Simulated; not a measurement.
## Al_i (6-fold void) (+1) in a 72-atom cell of AlGaN2 (P3m1)

Wanted: the geometry of Al_i (6-fold void) at charge +1 in AlGaN2 (P3m1), and the states that it brings. We take a cell of 72 host atoms with 1 Al put in.

Method: plane-wave PAW DFT, PBEsol and r2SCAN; relaxation and single points of a defect supercell at fixed charge in a uniform background.

## (1) Set-up

The cell holds 73 atoms: 19 Al, 18 Ga and 36 N. Its edges and angles: a = 9.440 Å, b = 9.440 Å, c = 10.193 Å, α = 90.0°, β = 90.0°, γ = 120.0°. It derives from AlGaN2 (space group P3m1). Nearest the centre at fractional (0.209, 0.271, 0.152): Al73 at 0.00 Å, N3 at 1.86 Å, N11 at 1.86 Å, Al37 at 1.86 Å, Ga2 at 1.86 Å, Ga10 at 1.86 Å, N36 at 1.93 Å, N51 at 2.80 Å. The cell carries charge +1.

Coordinates:

```xyz
73
Lattice="9.4401 0.0000 0.0000 -4.7200 8.1753 0.0000 0.0000 0.0000 10.1926" Properties=species:S:1:pos:R:3 pbc="T T T"
Al    0.0000    0.0000    5.0939
Ga    1.5733    0.9084    2.5339
N     1.5733    0.9084    0.5736
N     0.0000    0.0000    3.1959
Al    0.0000    0.0000   10.1902
Ga    1.5733    0.9084    7.6302
N     1.5733    0.9084    5.6700
N     0.0000    0.0000    8.2923
Al   -1.5733    2.7251    5.0939
Ga    0.0000    3.6335    2.5339
N     0.0000    3.6335    0.5736
N    -1.5733    2.7251    3.1959
Al   -1.5733    2.7251   10.1902
Ga    0.0000    3.6335    7.6302
N     0.0000    3.6335    5.6700
N    -1.5733    2.7251    8.2923
Al   -3.1467    5.4502    5.0939
Ga   -1.5733    6.3586    2.5339
N    -1.5733    6.3586    0.5736
N    -3.1467    5.4502    3.1959
Al   -3.1467    5.4502   10.1902
Ga   -1.5733    6.3586    7.6302
N    -1.5733    6.3586    5.6700
N    -3.1467    5.4502    8.2923
Al    3.1467    0.0000    5.0939
Ga    4.7200    0.9084    2.5339
N     4.7200    0.9084    0.5736
N     3.1467    0.0000    3.1959
Al    3.1467    0.0000   10.1902
Ga    4.7200    0.9084    7.6302
N     4.7200    0.9084    5.6700
N     3.1467    0.0000    8.2923
Al    1.5733    2.7251    5.0939
Ga    3.1467    3.6335    2.5339
N     3.1467    3.6335    0.5736
N     1.5733    2.7251    3.1959
Al    1.5733    2.7251   10.1902
Ga    3.1467    3.6335    7.6302
N     3.1467    3.6335    5.6700
N     1.5733    2.7251    8.2923
Al    0.0000    5.4502    5.0939
Ga    1.5733    6.3586    2.5339
N     1.5733    6.3586    0.5736
N     0.0000    5.4502    3.1959
Al    0.0000    5.4502   10.1902
Ga    1.5733    6.3586    7.6302
N     1.5733    6.3586    5.6700
N     0.0000    5.4502    8.2923
Al    6.2934    0.0000    5.0939
Ga    7.8667    0.9084    2.5339
N     7.8667    0.9084    0.5736
N     6.2934    0.0000    3.1959
Al    6.2934    0.0000   10.1902
Ga    7.8667    0.9084    7.6302
N     7.8667    0.9084    5.6700
N     6.2934    0.0000    8.2923
Al    4.7200    2.7251    5.0939
Ga    6.2934    3.6335    2.5339
N     6.2934    3.6335    0.5736
N     4.7200    2.7251    3.1959
Al    4.7200    2.7251   10.1902
Ga    6.2934    3.6335    7.6302
N     6.2934    3.6335    5.6700
N     4.7200    2.7251    8.2923
Al    3.1467    5.4502    5.0939
Ga    4.7200    6.3586    2.5339
N     4.7200    6.3586    0.5736
N     3.1467    5.4502    3.1959
Al    3.1467    5.4502   10.1902
Ga    4.7200    6.3586    7.6302
N     4.7200    6.3586    5.6700
N     3.1467    5.4502    8.2923
Al    0.6945    2.2177    1.5518
```

Known beforehand: the electronic dielectric constant, (5.11, 5.11, 5.28), and the static one, (9.11, 9.11, 10.27), from a response run on this crystal (DFPT, PBEsol) at that run's own cell.

The cell's shortest repeat is 9.4 Å.

## (2) Relaxation, PBEsol

Each atom starts 0.05 Å or so off its site in a random direction: a symmetric start keeps its symmetry, and would miss off-centre moves and Jahn–Teller distortions. Forces are taken at one point at (¼, ¼, ¼). The cell holds 1 electron fewer than the neutral one, with a uniform background that keeps it neutral on the whole.

Contents of qp1.relax/input.yaml:

```yaml
crystal:
  lattice:
    - [9.44005648, 0.0, 0.0]
    - [-4.72002824, 8.17532872, 0.0]
    - [0.0, 0.0, 10.19263602]
  atoms:
    - { symbol: Al, position: [0.0, 0.0, 0.49976451] }
    - { symbol: Ga, position: [0.22222222, 0.11111111, 0.24860215] }
    - { symbol: "N", position: [0.22222222, 0.11111111, 0.05627952] }
    - { symbol: "N", position: [0.0, 0.0, 0.31355382] }
    - { symbol: Al, position: [0.0, 0.0, 0.99976451] }
    - { symbol: Ga, position: [0.22222222, 0.11111111, 0.74860215] }
    - { symbol: "N", position: [0.22222222, 0.11111111, 0.55627952] }
    - { symbol: "N", position: [0.0, 0.0, 0.81355382] }
    - { symbol: Al, position: [0.0, 0.33333333, 0.49976451] }
    - { symbol: Ga, position: [0.22222222, 0.44444444, 0.24860215] }
    - { symbol: "N", position: [0.22222222, 0.44444444, 0.05627952] }
    - { symbol: "N", position: [0.0, 0.33333333, 0.31355382] }
    - { symbol: Al, position: [0.0, 0.33333333, 0.99976451] }
    - { symbol: Ga, position: [0.22222222, 0.44444444, 0.74860215] }
    - { symbol: "N", position: [0.22222222, 0.44444444, 0.55627952] }
    - { symbol: "N", position: [0.0, 0.33333333, 0.81355382] }
    - { symbol: Al, position: [0.0, 0.66666667, 0.49976451] }
    - { symbol: Ga, position: [0.22222222, 0.77777778, 0.24860215] }
    - { symbol: "N", position: [0.22222222, 0.77777778, 0.05627952] }
    - { symbol: "N", position: [0.0, 0.66666667, 0.31355382] }
    - { symbol: Al, position: [0.0, 0.66666667, 0.99976451] }
    - { symbol: Ga, position: [0.22222222, 0.77777778, 0.74860215] }
    - { symbol: "N", position: [0.22222222, 0.77777778, 0.55627952] }
    - { symbol: "N", position: [0.0, 0.66666667, 0.81355382] }
    - { symbol: Al, position: [0.33333333, 0.0, 0.49976451] }
    - { symbol: Ga, position: [0.55555556, 0.11111111, 0.24860215] }
    - { symbol: "N", position: [0.55555556, 0.11111111, 0.05627952] }
    - { symbol: "N", position: [0.33333333, 0.0, 0.31355382] }
    - { symbol: Al, position: [0.33333333, 0.0, 0.99976451] }
    - { symbol: Ga, position: [0.55555556, 0.11111111, 0.74860215] }
    - { symbol: "N", position: [0.55555556, 0.11111111, 0.55627952] }
    - { symbol: "N", position: [0.33333333, 0.0, 0.81355382] }
    - { symbol: Al, position: [0.33333333, 0.33333333, 0.49976451] }
    - { symbol: Ga, position: [0.55555556, 0.44444444, 0.24860215] }
    - { symbol: "N", position: [0.55555556, 0.44444444, 0.05627952] }
    - { symbol: "N", position: [0.33333333, 0.33333333, 0.31355382] }
    - { symbol: Al, position: [0.33333333, 0.33333333, 0.99976451] }
    - { symbol: Ga, position: [0.55555556, 0.44444444, 0.74860215] }
    - { symbol: "N", position: [0.55555556, 0.44444444, 0.55627952] }
    - { symbol: "N", position: [0.33333333, 0.33333333, 0.81355382] }
    - { symbol: Al, position: [0.33333333, 0.66666667, 0.49976451] }
    - { symbol: Ga, position: [0.55555556, 0.77777778, 0.24860215] }
    - { symbol: "N", position: [0.55555556, 0.77777778, 0.05627952] }
    - { symbol: "N", position: [0.33333333, 0.66666667, 0.31355382] }
    - { symbol: Al, position: [0.33333333, 0.66666667, 0.99976451] }
    - { symbol: Ga, position: [0.55555556, 0.77777778, 0.74860215] }
    - { symbol: "N", position: [0.55555556, 0.77777778, 0.55627952] }
    - { symbol: "N", position: [0.33333333, 0.66666667, 0.81355382] }
    - { symbol: Al, position: [0.66666667, 0.0, 0.49976451] }
    - { symbol: Ga, position: [0.88888889, 0.11111111, 0.24860215] }
    - { symbol: "N", position: [0.88888889, 0.11111111, 0.05627952] }
    - { symbol: "N", position: [0.66666667, 0.0, 0.31355382] }
    - { symbol: Al, position: [0.66666667, 0.0, 0.99976451] }
    - { symbol: Ga, position: [0.88888889, 0.11111111, 0.74860215] }
    - { symbol: "N", position: [0.88888889, 0.11111111, 0.55627952] }
    - { symbol: "N", position: [0.66666667, 0.0, 0.81355382] }
    - { symbol: Al, position: [0.66666667, 0.33333333, 0.49976451] }
    - { symbol: Ga, position: [0.88888889, 0.44444444, 0.24860215] }
    - { symbol: "N", position: [0.88888889, 0.44444444, 0.05627952] }
    - { symbol: "N", position: [0.66666667, 0.33333333, 0.31355382] }
    - { symbol: Al, position: [0.66666667, 0.33333333, 0.99976451] }
    - { symbol: Ga, position: [0.88888889, 0.44444444, 0.74860215] }
    - { symbol: "N", position: [0.88888889, 0.44444444, 0.55627952] }
    - { symbol: "N", position: [0.66666667, 0.33333333, 0.81355382] }
    - { symbol: Al, position: [0.66666667, 0.66666667, 0.49976451] }
    - { symbol: Ga, position: [0.88888889, 0.77777778, 0.24860215] }
    - { symbol: "N", position: [0.88888889, 0.77777778, 0.05627952] }
    - { symbol: "N", position: [0.66666667, 0.66666667, 0.31355382] }
    - { symbol: Al, position: [0.66666667, 0.66666667, 0.99976451] }
    - { symbol: Ga, position: [0.88888889, 0.77777778, 0.74860215] }
    - { symbol: "N", position: [0.88888889, 0.77777778, 0.55627952] }
    - { symbol: "N", position: [0.66666667, 0.66666667, 0.81355382] }
    - { symbol: Al, position: [0.209209, 0.271271, 0.152244] }
  host:
    repeats: [3, 3, 2]
    atoms:
      - { symbol: Al, position: [0.0, 0.0, 0.99952902] }
      - { symbol: Ga, position: [0.66666667, 0.33333333, 0.4972043] }
      - { symbol: "N", position: [0.66666667, 0.33333333, 0.11255905] }
      - { symbol: "N", position: [0.0, 0.0, 0.62710764] }
total_charge: 1
basis:
  ecutwfc: 420
  xc_grid: 2
hamiltonian:
  xc: pbesol
kpoints:
  mp_grid: { grid: [1, 1, 1], shift: [0.25, 0.25, 0.25] }
scf:
  occupations: { method: fixed }
  max_iter: 80
output:
  forces: true
  charged_corrections:
    epsilon: [5.11, 5.11, 5.28]
    static_epsilon: [9.11, 9.11, 10.27]
    defect_position: [0.209209, 0.271271, 0.152244]
relax:
  f_tol: 0.02
  max_steps: 80
  random_displacement: { amplitude: 0.05, seed: 3784 }
checkpoint:
  write: "../qp1.relax.run"
  compress: false
  write_wavefunctions: true
  write_every: 100000
```

The run is started by

```sh
$ dft run input.yaml --threads 4 --pin off --max-ram 7536MiB --backend cpu --events-out ev --progress --plain --runs-dir out
```

Numbers of over 12 decimals in the logs are rounded to 6 here.

What it wrote:

```text
[... repeated set-up lines and file paths are left out, and long positions are rounded to six places ...]
Engine: dft, aarch64-unknown-linux-gnu
Pseudopotentials: kind: paw
Pseudopotential: Al, paw, valence charge 3, recommended cutoff 420 eV (normal), Al.paw
Pseudopotential: Ga, paw, valence charge 13, recommended cutoff 420 eV (normal), Ga.paw
Pseudopotential: N, paw, valence charge 5, recommended cutoff 420 eV (normal), N.paw
Functional definition: PBEsol
  exchange = pbesol_x
  correlation = pbesol_c
Crystal: 73 atoms, lattice volume = 786.622 Å³
Basis set: ecut = 420 eV, 15335 PW (Γ), exchange–correlation on 128×128×144 points (8 copies of the dense FFT grid, shifted against one another)
Bands: 308, of which v1, the nominal top of the filled ones, is band 235 counted from 1 (234 counted from 0)
Symmetry: 1 space group operations
k-points: 1
Non-local potential: Al, projectors of the file, l = 0: 2, l = 1: 2, l = 2: 1
Non-local potential: Ga, projectors of the file, l = 0: 2, l = 1: 2, l = 2: 3, l = 3: 1
Non-local potential: N, projectors of the file, l = 0: 2, l = 1: 2, l = 2: 1
PAW form: soft (Blöchl's): semilocal exchange-correlation on the pseudo side does not see the compensation charge
PAW frozen core: Al, regenerated for the run's functional, and the local potential with it (the file was generated under x = pbe(κ = 0.804, μ = 0.219515), c = pbe(β = 0.066725))
PAW frozen core: Ga, regenerated for the run's functional, and the local potential with it (the file was generated under x = pbe(κ = 0.804, μ = 0.219515), c = pbe(β = 0.066725))
PAW frozen core: N, regenerated for the run's functional, and the local potential with it (the file was generated under x = pbe(κ = 0.804, μ = 0.219515), c = pbe(β = 0.066725))
PAW one-centre angular grid: Al, 110 points (default); XC on 64 Gauss nodes
PAW one-centre angular grid: Ga, 590 points (default); XC on 64 Gauss nodes
PAW one-centre angular grid: N, 110 points (default); XC on 64 Gauss nodes
Initial density: superposition of atomic densities (neutral atoms scaled as one to the charged cell's electrons: chi_scale 0, normalization atom), corrected by the library's trained network
Initial wavefunctions: pseudopotential atomic-orbital guess
Functional: x = pbesol(κ = 0.804, μ = 0.123457), c = pbesol(β = 0.046)
SCF iter   1: F=—  HF=-91036.843687 eV  |F-HF|=—  |Δ(HF+E_count)|=         —  Δρ=1.52e-2  dr2=2.83e0  ethr=1.77e-3  ⟨swp⟩=5.0  Hψ=1021  notcnv=0  defer=71
preconditioner: auto → Resta (q_TF=auto, 2.504 Å⁻¹)  ε∞=4.4  [insulator: Δε(μ)=0.479 eV  Ē_g=15.680 eV  n_scr=212 (ndim 8)  ℏωp=28.7 eV  f_vac=0.000  ε∞_Penn≈4.4]
SCF iter   2: F=—  HF=-91036.220683 eV  |F-HF|=—  |Δ(HF+E_count)|=   6.23e-1  Δρ=1.02e-2  dr2=1.57e0  ethr=6.03e-4  ⟨swp⟩=3.0  Hψ=375  notcnv=0  defer=71
SCF iter   3: F=—  HF=-91036.268039 eV  |F-HF|=—  |Δ(HF+E_count)|=   4.74e-2  Δρ=7.34e-3  dr2=8.78e-1  ethr=3.34e-4  ⟨swp⟩=3.0  Hψ=244  notcnv=0  defer=71
SCF iter   4: F=—  HF=-91036.186969 eV  |F-HF|=—  |Δ(HF+E_count)|=   8.11e-2  Δρ=5.54e-3  dr2=5.28e-1  ethr=1.87e-4  ⟨swp⟩=2.0  Hψ=242  notcnv=0  defer=71
SCF iter   5: F=—  HF=-91036.115869 eV  |F-HF|=—  |Δ(HF+E_count)|=   7.11e-2  Δρ=1.85e-3  dr2=3.32e-2  ethr=1.12e-4  ⟨swp⟩=3.0  Hψ=320  notcnv=0  defer=71
SCF iter   6: F=—  HF=-91036.113369 eV  |F-HF|=—  |Δ(HF+E_count)|=   2.50e-3  Δρ=1.76e-3  dr2=5.07e-2  ethr=7.07e-6  ⟨swp⟩=2.0  Hψ=476  notcnv=0  defer=71
SCF iter   7: F=—  HF=-91036.113489 eV  |F-HF|=—  |Δ(HF+E_count)|=   1.21e-4  Δρ=1.74e-3  dr2=4.97e-2  ethr=7.07e-6  ⟨swp⟩=2.0  Hψ=242  notcnv=0  defer=71
SCF iter   8: F=—  HF=-91036.112024 eV  |F-HF|=—  |Δ(HF+E_count)|=   1.47e-3  Δρ=2.64e-4  dr2=1.13e-3  ethr=7.07e-6  ⟨swp⟩=1.0  Hψ=239  notcnv=0  defer=69
SCF iter   9: F=—  HF=-91036.112409 eV  |F-HF|=—  |Δ(HF+E_count)|=   3.85e-4  Δρ=1.32e-4  dr2=2.61e-4  ethr=2.41e-7  ⟨swp⟩=2.0  Hψ=309  notcnv=0  defer=69
SCF iter  10: F=—  HF=-91036.112404 eV  |F-HF|=—  |Δ(HF+E_count)|=   5.53e-6  Δρ=4.56e-5  dr2=2.25e-5  ethr=5.56e-8  ⟨swp⟩=2.0  Hψ=240  notcnv=0  defer=69
SCF iter  11: F=-91036.112397 eV  HF=-91036.112400 eV  |F-HF|=3.37e-6  |Δ(HF+E_count)|=   3.47e-6  Δρ=2.11e-5  dr2=4.73e-6  ethr=2.13e-9  ⟨swp⟩=4.0  Hψ=783  notcnv=0
SCF 1 converged in 11 iterations: F = -91036.112397 eV  dr2 = 4.73e-6
  greatest PAW one-centre occupation: 0.996 electrons in one spin orbital (limit 2), on the Ga atom at site 9 (counted from 0), in its partial waves of l = 2
relax step   1: F+E_penalty+E_count = -91036.11239674 eV  Δ(F+E_penalty+E_count) = +0.000e0 eV  max|allowed force component| = 1.431e1 eV/Å  Δτ_max = 0.0000 Å  (11 SCF iters, dr2 threshold 1.00e-5 eV, accepted)
[...]
relax step   2: F+E_penalty+E_count = -91043.53588145 eV  Δ(F+E_penalty+E_count) = -7.423e0 eV  max|allowed force component| = 6.317e0 eV/Å  Δτ_max = 0.1994 Å  (7 SCF iters, dr2 threshold 1.00e-4 eV, accepted)
relax step   3: F+E_penalty+E_count = -91046.50702974 eV  Δ(F+E_penalty+E_count) = -2.971e0 eV  max|allowed force component| = 1.052e0 eV/Å  Δτ_max = 0.1942 Å  (7 SCF iters, dr2 threshold 1.00e-4 eV, accepted)
[...]
relax step   8: F+E_penalty+E_count = -91047.52880406 eV  Δ(F+E_penalty+E_count) = -8.253e-2 eV  max|allowed force component| = 3.760e-1 eV/Å  Δτ_max = 0.1191 Å  (6 SCF iters, dr2 threshold 1.00e-4 eV, accepted)
relax step   9: F+E_penalty+E_count = -91047.50376654 eV  Δ(F+E_penalty+E_count) = +2.504e-2 eV  max|allowed force component| = 7.161e-1 eV/Å  Δτ_max = 0.2000 Å  (6 SCF iters, dr2 threshold 1.00e-4 eV, rejected (line search))
relax step  10: F+E_penalty+E_count = -91047.59625095 eV  Δ(F+E_penalty+E_count) = -6.745e-2 eV  max|allowed force component| = 2.498e-1 eV/Å  Δτ_max = 0.0965 Å  (9 SCF iters, accepted)
relax step  11: F+E_penalty+E_count = -91047.65096288 eV  Δ(F+E_penalty+E_count) = -5.471e-2 eV  max|allowed force component| = 3.903e-1 eV/Å  Δτ_max = 0.1000 Å  (6 SCF iters, dr2 threshold 2.76e-5 eV, accepted)
relax step  12: F+E_penalty+E_count = -91047.73143681 eV  Δ(F+E_penalty+E_count) = -8.047e-2 eV  max|allowed force component| = 4.649e-1 eV/Å  Δτ_max = 0.1476 Å  (5 SCF iters, dr2 threshold 6.73e-5 eV, accepted)
relax step  13: F+E_penalty+E_count = -91047.83661585 eV  Δ(F+E_penalty+E_count) = -1.052e-1 eV  max|allowed force component| = 7.052e-1 eV/Å  Δτ_max = 0.2000 Å  (6 SCF iters, dr2 threshold 1.00e-4 eV, accepted)
relax step  14: F+E_penalty+E_count = -91047.85150883 eV  Δ(F+E_penalty+E_count) = -1.489e-2 eV  max|allowed force component| = 2.726e-1 eV/Å  Δτ_max = 0.0773 Å  (5 SCF iters, dr2 threshold 1.00e-4 eV, accepted)
relax step  15: F+E_penalty+E_count = -91047.87651477 eV  Δ(F+E_penalty+E_count) = -2.501e-2 eV  max|allowed force component| = 1.134e-1 eV/Å  Δτ_max = 0.0442 Å  (6 SCF iters, dr2 threshold 1.11e-5 eV, accepted)
relax step  16: F+E_penalty+E_count = -91047.87497585 eV  Δ(F+E_penalty+E_count) = +1.539e-3 eV  max|allowed force component| = 1.674e-1 eV/Å  Δτ_max = 0.0456 Å  (6 SCF iters, dr2 threshold 1.92e-6 eV, rejected (line search))
relax step  17: F+E_penalty+E_count = -91047.88162299 eV  Δ(F+E_penalty+E_count) = -5.108e-3 eV  max|allowed force component| = 2.413e-2 eV/Å  Δτ_max = 0.0192 Å  (7 SCF iters, accepted)
[...]
relax step  18: F+E_penalty+E_count = -91047.88179045 eV  Δ(F+E_penalty+E_count) = -1.675e-4 eV  max|allowed force component| = 8.709e-3 eV/Å  Δτ_max = 0.0018 Å  (6 SCF iters, accepted)
NSCF: frozen V_eff on 1 k-points
the band table was solved once a step of the walk had ended and its energy, with any forces and stress, was formed, with the checks that follow a solve (1363 applications of the Hamiltonian). They found nothing against the state; [...]
SCF converged after 6 iterations
Free energy (F): -91047.881790 eV
Harris-Foulkes:  -91047.881790 eV  (|F-HF|=1.75e-10)
Internal energy: -91047.881790 eV  (E = F + TS)
E sigma→0 (E₀):  -91047.881790 eV
Fermi energy:    10.940376 eV
--- Per-component energies (eV) ---
  E_band       = 79.568862
  E_kinetic    = 7330.355639
  E_local      = -46012.696143  (includes V_loc(G=0)·N_el)
  E_nonlocal   = 9572.419045
  E_hartree    = 20923.677851
  E_xc         = -4151.553291
  E_vxc        = -4374.585021  (∫ρ·V_xc dr)
  E_paw        = -48217.587855  (= ΣΔE_a)
  E_vpaw       = -8283.281763  (= ΣTr[D̂ρ^β])
  E_aug_tail   = 0.002008  (compensation charges beyond the density's cutoff)
  E_ewald      = -30509.407844
  E_core_change = 16.908800  (= ΣΔE_core)
  E_smearing   = -0.000000  (= −TS)
  E_closure    = 0.000000  (closes the sum)
  E_deformation_potential = 17.933174  (in the stress; not in F)
  Σ components = -91047.881790   (vs F -91047.881790, Δ=0.00e0)
--- Forces (eV/Å), atoms counted from 1 ---
  atom   1  Al    -0.00257216    -0.00149811     0.00094701
  atom   2  Ga    -0.00409281     0.00155017     0.00730826
  atom   3  N     -0.00446753     0.00288783     0.00310516
  [... 1 atom left out ...]
  atom   5  Al     0.00050316     0.00108820    -0.00417651
  [... 4 atoms left out ...]
  atom  10  Ga     0.00369476    -0.00805409     0.00148993
  atom  11  N     -0.00511061     0.00103098     0.00197020
  [... 1 atom left out ...]
  atom  13  Al    -0.00671640     0.00136817    -0.00448329
  [... 22 atoms left out ...]
  atom  36  N      0.00112128    -0.00077332     0.00307833
  atom  37  Al     0.00153414    -0.00105917    -0.00427985
  [... 13 atoms left out ...]
  atom  51  N     -0.00562633     0.00166512     0.00006089
  [... 21 atoms left out ...]
  atom  73  Al     0.00323494     0.00091844    -0.00160067
  max |Σ_I F_I| component: 4.10e-5 eV/Å
--- Charged-cell corrections in eV (Makov–Payne, q = +1.000 e, ε = [9.110, 9.110, 10.270]) ---
  F (periodic)     = -91047.881790  (uncorrected; the corrections below are reported, never added to it)
  E_corr1          = +0.234677  (monopole, q²α_M/2ε̄L, of the cell on which ε is isotropic)
  F Makov-Payne    = -91047.647113  (F + E_corr1; no measured alignment; for a localised charge, not one spread in a band: unchecked)
  no potential alignment in this run, which stands beside a crystal: run the host's input off dft write-host-input, and read the two finished runs by dft place-levels (neither reads a slab, a wire or a sheet, whose cell leaves a vacuum)
--- Band table (eV) ---
  k-point 0: bands = ["-6.9441", "-6.7076", "-6.6012", "-6.5752", [... 300 left out ...] "17.7786", "17.8569", "17.9454", "17.9782"]
--- Relaxed structure (18 steps of the walk, 16 accepted, 0 SCFs on fresh bases) ---
  F+E_penalty+E_count = -91047.88179045 eV   max|allowed force component| = 8.709e-3 eV/Å
  atoms:
    - { symbol: Al, position: [-0.005565, -0.004877, 0.518134] }
    - { symbol: Ga, position: [0.214891, 0.121689, 0.292475] }
    - { symbol: N, position: [0.218731, 0.117077, 0.005890] }
    [... 1 atom left out ...]
    - { symbol: Al, position: [-0.010550, -0.023359, 0.972374] }
    [... 4 atoms left out ...]
    - { symbol: Ga, position: [0.229553, 0.451108, 0.269292] }
    - { symbol: N, position: [0.222000, 0.431771, 0.054963] }
    [... 1 atom left out ...]
    - { symbol: Al, position: [-0.004731, 0.340756, 0.990851] }
    [... 22 atoms left out ...]
    - { symbol: N, position: [0.352355, 0.357563, 0.338635] }
    - { symbol: Al, position: [0.359085, 0.346376, 0.972454] }
    [... 13 atoms left out ...]
    - { symbol: N, position: [0.904100, 0.113768, 0.054922] }
    [... 21 atoms left out ...]
    - { symbol: Al, position: [0.128308, 0.207294, 0.116616] }
```

Wall time 2.7 min (4 threads of Arm Neoverse V2, shared host); peak memory 1.6 GiB.

[end of part 1 of 2]

[Logs are printed without paths, hosts, clocks, repeated set-up lines and the standing remarks that a program may print on its own settings, such as how far it seeks lower states.]

[Hosts, paths, dates, database ids (printed as entryN), source tags and the programs' standing remarks are cut or masked in the printed files.]

[A defect's name tells the site on which it was built; relaxed atoms can leave that site.]

[For some hosts the program warned that the k-mesh of the response run may be too coarse for force constants and the static dielectric constant; such warnings are not shown here.]
